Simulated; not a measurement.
## Polarisability and absorbance of two-dimensional InGaSeS (model structure)

Wanted: the polarisability per area and the absorbance of a InGaSeS (model structure) sheet. The structure is a model built here, which may or may not match a known phase.

Main program and level: unnamed code; DFT, PBE, plane-wave PAW, default files, scalar-relativistic, independent-particle optical response without local fields.

**1. Starting point**

The cell holds 4 atoms: 1 In, 1 Se, 1 Ga and 1 S. Its edges and angles: a = 3.870 Å, b = 3.870 Å, c = 33.588 Å, α = 90.0°, β = 90.0°, γ = 120.0°. The Ga of the upper face replaced by In in a single layer of Ga2SeS. Vacuum lies along c. The height across the vacuum is the one that the program set for its solve, not the one typed.

As a file:

```cif
data_structure
_symmetry_space_group_name_H-M 'P 1'
_symmetry_Int_Tables_number 1
_cell_length_a 3.8702
_cell_length_b 3.8702
_cell_length_c 33.5881
_cell_angle_alpha 90.000
_cell_angle_beta 90.000
_cell_angle_gamma 120.000
_cell_volume 435.70
loop_
_atom_site_label
_atom_site_type_symbol
_atom_site_fract_x
_atom_site_fract_y
_atom_site_fract_z
_atom_site_occupancy
In1 In 0.66667 0.33333 0.34929 1
Se2 Se 0.00000 0.00000 0.23549 1
Ga3 Ga 0.66667 0.33333 0.27284 1
S4 S 0.00000 0.00000 0.38119 1
```

**2. Relaxation**

The structure was built or cut out here, so it is relaxed before any spectrum is computed.

This step: DFT, PBE, plane-wave PAW, default files, scalar-relativistic, relaxation.

input.yaml reads:

```yaml
crystal:
  lattice:
    - [3.87024266, 0.0, 0.0]
    - [-1.93512133, 3.35172847, 0.0]
    - [0.0, 0.0, 20.71316188]
  atoms:
    - { symbol: In, position: [0.66666667, 0.33333333, 0.56640308] }
    - { symbol: Se, position: [0.0, 0.0, 0.38186133] }
    - { symbol: Ga, position: [0.66666667, 0.33333333, 0.44242972] }
    - { symbol: S, position: [0.0, 0.0, 0.61813867] }
  periodic: [true, true, false]
kpoints:
  mp_grid: { grid: [8, 8, 1] }
scf:
  occupations: { method: fermi_dirac, width: 0.05 }
hamiltonian:
  xc: pbe
  pseudopotentials: { kind: paw }
output:
  forces: true
  stress: true
relax:
  f_tol: 0.02
  max_steps: 50
  cell: {}
```

On the command line:

```bash
$ dft run input.yaml --threads 4 --pin off --max-ram 8192MiB --backend cpu --events-out ev --progress --plain --runs-dir out
```

Numbers of over 12 decimals in the logs are rounded to 6 here.

The log of the run:

```text
Warning: crystal.periodic: the lattice vector that does not repeat stood 0.000° off the slab's normal, 20.713 Å along it as the deck builds it. The run solves the slab on a vector along the normal, 33.588 Å long, with every atom where it was (on the deck's vector they left 15.82 Å outside them, and the widest stretch free of ions among them is 2.57 Å). A fractional position that the run reports is one of the run's ce [...]
crystal.periodic: the lattice vector that does not repeat stood 0.000° off the slab's normal, 20.713 Å along it as the deck builds it. The run solves the slab on a vector along the normal, 33.588 Å long, with every atom where it was (on the deck's vector they left 15.82 Å outside them, and the widest stretch free of ions among them is 2.57 Å). A fractional position that the run reports is one of the run's cell, which [...]
Engine: dft, x86_64-unknown-linux-gnu
Pseudopotentials: kind: paw
Pseudopotential: In, paw, valence charge 13, recommended cutoff 420 eV (normal), In.paw
Pseudopotential: Se, paw, valence charge 16, recommended cutoff 420 eV (normal), Se.paw
Pseudopotential: Ga, paw, valence charge 13, recommended cutoff 420 eV (normal), Ga.paw
Pseudopotential: S, paw, valence charge 6, recommended cutoff 420 eV (normal), S.paw
Functional definition: PBE
  parameter kappa = 0.804
  parameter beta = 0.066725
  exchange = pbe_x(kappa = kappa, mu = beta*pi^2/3)
  correlation = pbe_c(beta = beta)
Crystal: 4 atoms, lattice volume = 435.705 Å³
Basis set: ecut = 420 eV, 8621 PW (Γ), exchange–correlation on 54×54×450 points (8 copies of the dense FFT grid, shifted against one another)
Bands: 29, of which v1, the nominal top of the filled ones, is band 24 counted from 1 (23 counted from 0)
Symmetry: 6 space group operations
Space group: P3m1 (ITA 156), of the structure as read, at distance tolerance 7.6e-5 Å
k-points: 10 of 64 (time reversal used)
Non-local potential: In, projectors of the file, l = 0: 2, l = 1: 2, l = 2: 2, l = 3: 2
Non-local potential: Se, projectors of the file, l = 0: 2, l = 1: 2, l = 2: 3, l = 3: 1
Non-local potential: Ga, projectors of the file, l = 0: 2, l = 1: 2, l = 2: 3, l = 3: 1
Non-local potential: S, projectors of the file, l = 0: 2, l = 1: 2, l = 2: 2
PAW form: soft (Blöchl's): semilocal exchange-correlation on the pseudo side does not see the compensation charge
PAW one-centre angular grid: In, 590 points (default); XC on 64 Gauss nodes
PAW one-centre angular grid: Se, 590 points (default); XC on 64 Gauss nodes
PAW one-centre angular grid: Ga, 590 points (default); XC on 64 Gauss nodes
PAW one-centre angular grid: S, 110 points (default); XC on 64 Gauss nodes
Initial density: superposition of atomic densities (neutral atoms: chi_scale 0, normalization atom), corrected by the library's trained network
Initial wavefunctions: pseudopotential atomic-orbital guess
Functional: x = pbe(κ = 0.804, μ = 0.219515), c = pbe(β = 0.066725)
SCF iter   1: F=—  HF=-15754.116323 eV  |F-HF|=—  |Δ(HF+E_count)|=         —  Δρ=1.49e-3  dr2=1.43e-1  ethr=1.77e-3  ⟨swp⟩=11.8  Hψ=1835  notcnv=0
preconditioner: auto → Resta (q_TF=auto, 1.889 Å⁻¹)  ε∞=1.6  [insulator: Δε(μ)=1.671 eV  Ē_g=13.851 eV  σ=0.050 eV  W_gap=1.00  n_scr=38 (ndim 8)  ℏωp=11.0 eV  f_vac=0.746  D(μ)=0.00/eV (n_scr^D=0)  ε∞_Penn≈1.6  vacuum switching on, ρ_ref=1.4e-2 e/Å³]
SCF iter   2: F=—  HF=-15754.154935 eV  |F-HF|=—  |Δ(HF+E_count)|=   3.86e-2  Δρ=2.87e-3  dr2=4.95e-1  ethr=2.98e-4  ⟨swp⟩=4.9  Hψ=644  notcnv=0  defer=7  recentre
SCF iter   3: F=—  HF=-15754.100721 eV  |F-HF|=—  |Δ(HF+E_count)|=   5.42e-2  Δρ=4.52e-4  dr2=2.31e-3  ethr=2.98e-4  ⟨swp⟩=3.9  Hψ=452  notcnv=0  defer=6
SCF iter   4: F=—  HF=-15754.101289 eV  |F-HF|=—  |Δ(HF+E_count)|=   5.68e-4  Δρ=1.92e-4  dr2=4.70e-4  ethr=4.81e-6  ⟨swp⟩=3.1  Hψ=619  notcnv=0  defer=6
SCF iter   5: F=—  HF=-15754.101330 eV  |F-HF|=—  |Δ(HF+E_count)|=   4.11e-5  Δρ=9.33e-5  dr2=4.35e-5  ethr=9.79e-7  ⟨swp⟩=2.7  Hψ=497  notcnv=0  defer=6
SCF iter   6: F=—  HF=-15754.101358 eV  |F-HF|=—  |Δ(HF+E_count)|=   2.85e-5  Δρ=3.12e-5  dr2=2.01e-5  ethr=9.05e-8  ⟨swp⟩=3.4  Hψ=605  notcnv=0  defer=7
SCF iter   7: F=—  HF=-15754.101355 eV  |F-HF|=—  |Δ(HF+E_count)|=   2.70e-6  Δρ=1.15e-5  dr2=1.76e-6  ethr=4.19e-8  ⟨swp⟩=2.2  Hψ=357  notcnv=0  defer=7
SCF iter   8: F=—  HF=-15754.101356 eV  |F-HF|=—  |Δ(HF+E_count)|=   1.86e-7  Δρ=4.84e-6  dr2=1.58e-7  ethr=3.67e-9  ⟨swp⟩=3.5  Hψ=598  notcnv=0  defer=7
SCF iter   9: F=-15754.101356 eV  HF=-15754.101356 eV  |F-HF|=1.26e-8  |Δ(HF+E_count)|=   1.06e-7  Δρ=1.47e-6  dr2=2.72e-8  ethr=2.08e-10  ⟨swp⟩=6.0  Hψ=1259  notcnv=0
SCF 1 converged in 9 iterations: F = -15754.101356 eV  dr2 = 2.72e-8
  greatest PAW one-centre occupation: 1.000 electrons in one spin orbital (limit 2), on the Se atom at site 1 (counted from 0), in its partial waves of l = 2
relax step   1: F+E_penalty+E_count = -15754.10135568 eV  Δ(F+E_penalty+E_count) = +0.000e0 eV  max|allowed force component| = 1.228e0 eV/Å  Δτ_max = 0.0000 Å  P = +0.726 N/m  Ω = 435.705 Å³  fix = [c, alpha, beta]  reactions: c +0.000 N/m  (9 SCF iters, dr2 threshold 1.00e-7 eV, accepted)
Crystal: 4 atoms, lattice volume = 437.499 Å³
Basis set: ecut = 420 eV, 8681 PW (Γ), exchange–correlation on 54×54×450 points (8 copies of the dense FFT grid, shifted against one another)
Initial density: handed on by an earlier stage of this run
Initial wavefunctions: those handed on with the density
iter 1 solved again at ethr=8.91e-4 eV; its pass at ethr=3.10e-3 eV (dr2=4.27e-1 eV) is discarded
SCF iter   1: F=—  HF=-15754.242622 eV  |F-HF|=—  |Δ(HF+E_count)|=         —  Δρ=4.27e-3  dr2=4.19e-1  ethr=8.91e-4  ⟨swp⟩=1.8  Hψ=1857  notcnv=0
preconditioner: auto → Resta (q_TF=auto, 1.888 Å⁻¹)  ε∞=1.6  [insulator: Δε(μ)=1.581 eV  Ē_g=13.815 eV  σ=0.050 eV  W_gap=1.00  n_scr=38 (ndim 8)  ℏωp=10.9 eV  f_vac=0.743  D(μ)=0.00/eV (n_scr^D=0)  ε∞_Penn≈1.6  vacuum switching on, ρ_ref=1.4e-2 e/Å³]
SCF iter   2: F=—  HF=-15754.356976 eV  |F-HF|=—  |Δ(HF+E_count)|=   1.14e-1  Δρ=6.00e-3  dr2=1.71e0  ethr=8.73e-4  ⟨swp⟩=5.5  Hψ=746  notcnv=0  defer=5  recentre
SCF iter   3: F=—  HF=-15754.198359 eV  |F-HF|=—  |Δ(HF+E_count)|=   1.59e-1  Δρ=2.74e-3  dr2=5.92e-2  ethr=8.73e-4  ⟨swp⟩=4.9  Hψ=528  notcnv=0  defer=5
SCF iter   4: F=—  HF=-15754.189556 eV  |F-HF|=—  |Δ(HF+E_count)|=   8.80e-3  Δρ=4.83e-4  dr2=7.99e-4  ethr=1.23e-4  ⟨swp⟩=3.7  Hψ=543  notcnv=0  defer=7
SCF iter   5: F=—  HF=-15754.189629 eV  |F-HF|=—  |Δ(HF+E_count)|=   7.32e-5  Δρ=1.54e-4  dr2=8.75e-5  ethr=1.66e-6  ⟨swp⟩=3.2  Hψ=599  notcnv=0  defer=7
SCF iter   6: F=—  HF=-15754.189603 eV  |F-HF|=—  |Δ(HF+E_count)|=   2.61e-5  Δρ=4.57e-5  dr2=1.91e-5  ethr=1.82e-7  ⟨swp⟩=2.9  Hψ=602  notcnv=0  defer=7
SCF iter   7: F=—  HF=-15754.189602 eV  |F-HF|=—  |Δ(HF+E_count)|=   7.80e-7  Δρ=2.13e-5  dr2=5.17e-6  ethr=3.98e-8  ⟨swp⟩=2.6  Hψ=511  notcnv=0  defer=7
SCF iter   8: F=—  HF=-15754.189602 eV  |F-HF|=—  |Δ(HF+E_count)|=   2.09e-8  Δρ=1.12e-5  dr2=5.54e-7  ethr=1.08e-8  ⟨swp⟩=3.4  Hψ=515  notcnv=0  defer=7
SCF iter   9: F=-15754.189602 eV  HF=-15754.189602 eV  |F-HF|=3.87e-8  |Δ(HF+E_count)|=   8.08e-8  Δρ=4.74e-6  dr2=5.89e-8  ethr=8.33e-10  ⟨swp⟩=6.0  Hψ=1252  notcnv=0
SCF 2 converged in 9 iterations: F = -15754.189602 eV  dr2 = 5.89e-8
relax step   2: F+E_penalty+E_count = -15754.18960215 eV  Δ(F+E_penalty+E_count) = -8.825e-2 eV  max|allowed force component| = 6.547e-1 eV/Å  Δτ_max = 0.1470 Å  P = -0.119 N/m  Ω = 437.499 Å³  energy of the carried Pulay correction = -8.009e-5 eV  fix = [c, alpha, beta]  reactions: c -0.000 N/m  (9 SCF iters, dr2 threshold 4.00e-7 eV, accepted)
Crystal: 4 atoms, lattice volume = 435.634 Å³
iter 1 solved again at ethr=8.65e-5 eV; its pass at ethr=3.10e-3 eV (dr2=4.15e-2 eV) is discarded
SCF iter   1: F=—  HF=-15754.222905 eV  |F-HF|=—  |Δ(HF+E_count)|=         —  Δρ=1.26e-3  dr2=4.15e-2  ethr=8.65e-5  ⟨swp⟩=2.5  Hψ=1695  notcnv=0
preconditioner: auto → Resta (q_TF=auto, 1.889 Å⁻¹)  ε∞=1.6  [insulator: Δε(μ)=1.575 eV  Ē_g=13.770 eV  σ=0.050 eV  W_gap=1.00  n_scr=38 (ndim 8)  ℏωp=11.0 eV  f_vac=0.743  D(μ)=0.00/eV (n_scr^D=0)  ε∞_Penn≈1.6  vacuum switching on, ρ_ref=1.4e-2 e/Å³]
SCF iter   2: F=—  HF=-15754.233182 eV  |F-HF|=—  |Δ(HF+E_count)|=   1.03e-2  Δρ=1.83e-3  dr2=1.49e-1  ethr=8.65e-5  ⟨swp⟩=5.2  Hψ=570  notcnv=0  defer=1  recentre
SCF iter   3: F=—  HF=-15754.218464 eV  |F-HF|=—  |Δ(HF+E_count)|=   1.47e-2  Δρ=8.28e-4  dr2=5.27e-3  ethr=8.65e-5  ⟨swp⟩=4.8  Hψ=515  notcnv=0  defer=4
SCF iter   4: F=—  HF=-15754.217447 eV  |F-HF|=—  |Δ(HF+E_count)|=   1.02e-3  Δρ=1.22e-4  dr2=4.42e-5  ethr=1.10e-5  ⟨swp⟩=2.2  Hψ=502  notcnv=0  defer=4
SCF iter   5: F=—  HF=-15754.217411 eV  |F-HF|=—  |Δ(HF+E_count)|=   3.53e-5  Δρ=4.52e-5  dr2=1.39e-5  ethr=9.21e-8  ⟨swp⟩=3.0  Hψ=630  notcnv=0  defer=4
SCF iter   6: F=—  HF=-15754.217408 eV  |F-HF|=—  |Δ(HF+E_count)|=   2.89e-6  Δρ=1.96e-5  dr2=2.31e-6  ethr=2.89e-8  ⟨swp⟩=3.0  Hψ=558  notcnv=0  defer=4
SCF iter   7: F=-15754.217408 eV  HF=-15754.217409 eV  |F-HF|=1.26e-7  |Δ(HF+E_count)|=   5.47e-8  Δρ=5.81e-6  dr2=3.19e-7  ethr=8.33e-10  ⟨swp⟩=6.9  Hψ=1418  notcnv=0
SCF 3 converged in 7 iterations: F = -15754.217408 eV  dr2 = 3.19e-7
relax step   3: F+E_penalty+E_count = -15754.21740842 eV  Δ(F+E_penalty+E_count) = -2.781e-2 eV  max|allowed force component| = 3.545e-2 eV/Å  Δτ_max = 0.0429 Å  P = -0.099 N/m  Ω = 435.634 Å³  energy of the carried Pulay correction = +3.174e-6 eV  fix = [c, alpha, beta]  reactions: c -0.000 N/m  (7 SCF iters, dr2 threshold 4.00e-7 eV, accepted)
[...]
relax step   4: F+E_penalty+E_count = -15754.21766331 eV  Δ(F+E_penalty+E_count) = -2.549e-4 eV  max|allowed force component| = 6.600e-3 eV/Å  Δτ_max = 0.0043 Å  P = -0.048 N/m  Ω = 435.122 Å³  energy of the carried Pulay correction = +2.611e-5 eV  fix = [c, alpha, beta]  reactions: c -0.000 N/m  (6 SCF iters, dr2 threshold 7.86e-8 eV, accepted)
Initial wavefunctions: pseudopotential atomic-orbital guess (no wavefunctions were taken with the density)
iter 1 solved again at ethr=5.02e-7 eV; its pass at ethr=3.10e-3 eV (dr2=2.41e-4 eV) is discarded
SCF iter   1: F=—  HF=-15754.217703 eV  |F-HF|=—  |Δ(HF+E_count)|=         —  Δρ=2.50e-6  dr2=2.19e-8  ethr=5.02e-7  ⟨swp⟩=5.1  Hψ=2879  notcnv=0
eigensolver tolerance schedule: the retry pair's looser diagonalisation over-reported the residual by 10991.51 of it (diagonalisation noise at an unbounded share of the residual, at the tolerance the schedule requests for it); recorded, not acted on — ethr = c·dr2/N_el stays at c = 1.0e-1
SCF iter   2: F=—  HF=-15754.217645 eV  |F-HF|=—  |Δ(HF+E_count)|=   5.75e-5  Δρ=1.60e-6  dr2=1.72e-8  ethr=4.57e-11  ⟨swp⟩=5.2  Hψ=1117  notcnv=0
SCF iter   3: F=—  HF=-15754.217645 eV  |F-HF|=—  |Δ(HF+E_count)|=   1.61e-9  Δρ=9.20e-7  dr2=3.58e-9  ethr=3.58e-11  ⟨swp⟩=2.1  Hψ=481  notcnv=0
SCF iter   4: F=—  HF=-15754.217646 eV  |F-HF|=—  |Δ(HF+E_count)|=   1.94e-9  Δρ=3.66e-7  dr2=2.64e-9  ethr=7.46e-12  ⟨swp⟩=3.4  Hψ=544  notcnv=0
SCF iter   5: F=—  HF=-15754.217646 eV  |F-HF|=—  |Δ(HF+E_count)|=  5.18e-10  Δρ=2.94e-7  dr2=3.34e-9  ethr=5.50e-12  ⟨swp⟩=2.0  Hψ=365  notcnv=0
SCF iter   6: F=—  HF=-15754.217646 eV  |F-HF|=—  |Δ(HF+E_count)|=  2.98e-10  Δρ=1.29e-7  dr2=1.94e-10  ethr=5.50e-12  ⟨swp⟩=1.8  Hψ=310  notcnv=0
SCF iter   7: F=—  HF=-15754.217646 eV  |F-HF|=—  |Δ(HF+E_count)|=  3.46e-11  Δρ=8.01e-8  dr2=4.70e-11  ethr=1.00e-12  ⟨swp⟩=2.3  Hψ=431  notcnv=0
SCF iter   8: F=-15754.217646 eV  HF=-15754.217646 eV  |F-HF|=7.28e-12  |Δ(HF+E_count)|=  3.64e-11  Δρ=3.14e-8  dr2=4.65e-12  ethr=1.00e-12  ⟨swp⟩=8.3  Hψ=1651  notcnv=0
SCF 5 converged in 8 iterations: F = -15754.217646 eV  dr2 = 4.65e-12
relax step   5: F+E_penalty+E_count = -15754.21764550 eV  Δ(F+E_penalty+E_count) = +1.780e-5 eV  max|allowed force component| = 6.526e-3 eV/Å  Δτ_max = 0.0000 Å  P = -0.048 N/m  Ω = 435.122 Å³  fix = [c, alpha, beta]  reactions: c -0.000 N/m  stress off target by 4.85e-2 N/m on what of the cell is left free  SCF on the basis re-selected at this cell (its energy is not comparable with the rows above)  (8 SCF iters)
basis re-selected at this cell: Δ(F+E_penalty+E_count) = +1.780e-5 eV, ΔP = -0.001 N/m vs the last step (what re-selecting the basis moved, of the pressure what is left beyond the Pulay correction that the steps carried, after the strain that the cell walked since its last selection, with what the two solves' SCF thresholds leave and, on support functions, any second-order correction that the steps lacked; it is no m [...]
SCF converged after 8 iterations
Free energy (F): -15754.217646 eV
Harris-Foulkes:  -15754.217646 eV  (|F-HF|=7.28e-12)
Internal energy: -15754.217645 eV  (E = F + TS)
E sigma→0 (E₀):  -15754.217645 eV
Entropy (-TS):   -0.000000 eV (-0.000 meV/atom)
Fermi energy:    -5.211125 eV
--- Per-component energies (eV) ---
  E_band       = -1124.655397
  E_kinetic    = 581.430091
  E_local      = -105513.378500  (includes V_loc(G=0)·N_el)
  E_nonlocal   = 225.201941
  E_hartree    = 52212.342059
  E_xc         = -484.049612
  E_vxc        = -340.606291  (∫ρ·V_xc dr)
  E_paw        = -8656.209435  (= ΣΔE_a)
  E_vpaw       = -501.986182  (= ΣTr[D̂ρ^β])
  E_aug_tail   = -0.000671  (compensation charges beyond the density's cutoff)
  E_ewald      = 45880.446483
  E_smearing   = -0.000000  (= −TS)
  E_closure    = -0.000000  (closes the sum)
  Σ components = -15754.217646   (vs F -15754.217646, Δ=0.00e0)
--- Forces (eV/Å), atoms counted from 1 ---
  atom   1  In     0.00000000    -0.00000000     0.00377699
  atom   2  Se    -0.00000000     0.00000000     0.00554031
  atom   3  Ga     0.00000000    -0.00000000    -0.00652653
  atom   4  S     -0.00000000     0.00000000    -0.00279106
  max |Σ_I F_I| component: 2.98e-7 eV/Å
--- 2D stress c σ (N/m, compression-positive) ---
       -0.048467       0.000000      -0.000000
        0.000000      -0.048467      -0.000000
       -0.000000      -0.000000      -0.000000
  P = ½ c Tr σ = -0.0485 N/m
--- Relaxed structure (4 steps of the walk, 4 accepted, 1 SCFs on fresh bases) ---
  F+E_penalty+E_count = -15754.21764550 eV   max|allowed force component| = 6.526e-3 eV/Å   (the final SCF, on the basis selected at the relaxed cell)
  cell:  # Å, volume = 435.1217 Å³
    - [3.867651, 0, 0]
    - [-1.933826, 3.349484, 0]
    - [0, 0, 33.588102]
  atoms:
    - { symbol: In, position: [0.666667, 0.333333, 0.348851] }
    - { symbol: Se, position: [4.619372715448512e-17, 3.7007434223103615e-17, 0.235419] }
    - { symbol: Ga, position: [0.666667, 0.333333, 0.269869] }
    - { symbol: S, position: [4.960983444824679e-17, 3.7007434223103615e-17, 0.384672] }
```

Run time: 13 s. Hardware: 4 threads of Intel Xeon Platinum 8488C (Sapphire Rapids), shared host; peak memory 0.83 GiB; 49 s of CPU time.

With the open boundary the program solves in a cell lengthened to 33.6 Å along the normal; volumes below are of that cell.

Step by step:

| step | energy less that of the first step (eV) | largest force component (eV/Å) | volume (Å³) |
| --- | --- | --- | --- |
| 1 | 0.0000 | 1.2284 | 435.70 |
| 2 | -0.0882 | 0.6547 | 437.50 |
| 3 | -0.1161 | 0.0355 | 435.63 |
| 4 | -0.1163 | 0.0066 | 435.12 |
| 5* | -0.1163 | 0.0065 | 435.12 |

Relaxation steps marked * repeat the geometry before them on a plane-wave basis chosen anew for their cell, so energy and pressure can jump there.

Forces are held to the 6 operations that the run works with; a distortion that breaks them can't arise in this run.

| cell as run | before | after | change |
| --- | --- | --- | --- |
| a (Å) | 3.870 | 3.868 | -0.1 % |
| b (Å) | 3.870 | 3.868 | -0.1 % |

The atoms that moved most (Å, along periodic axes as changes of fractional coordinates times the final cell, across vacuum about the mean position):

| atom | dx | dy | dz | length |
| --- | --- | --- | --- | --- |
| S4 | 0.000 | 0.000 | 0.117 | 0.117 |
| Ga3 | 0.000 | 0.000 | -0.100 | 0.100 |
| In1 | 0.000 | 0.000 | -0.015 | 0.015 |

The relaxed structure:

```xyz
4
Lattice="3.8677 0.0000 0.0000 -1.9338 3.3495 0.0000 0.0000 0.0000 33.5881" Properties=species:S:1:pos:R:3
In    1.9338    1.1165   11.7172
Se    0.0000    0.0000    7.9073
Ga    1.9338    1.1165    9.0644
S     0.0000    0.0000   12.9204
```

The relaxation ends with a largest force component of 0.0065 eV/Å.

(Part 1 of 2 ends here.)

[Logs are printed without paths, hosts, clocks, repeated set-up lines and the standing remarks that a program may print on its own settings, such as how far it seeks lower states.]

[Hosts, paths, dates, database ids (printed as entryN), source tags and the programs' standing remarks are cut or masked in the printed files.]
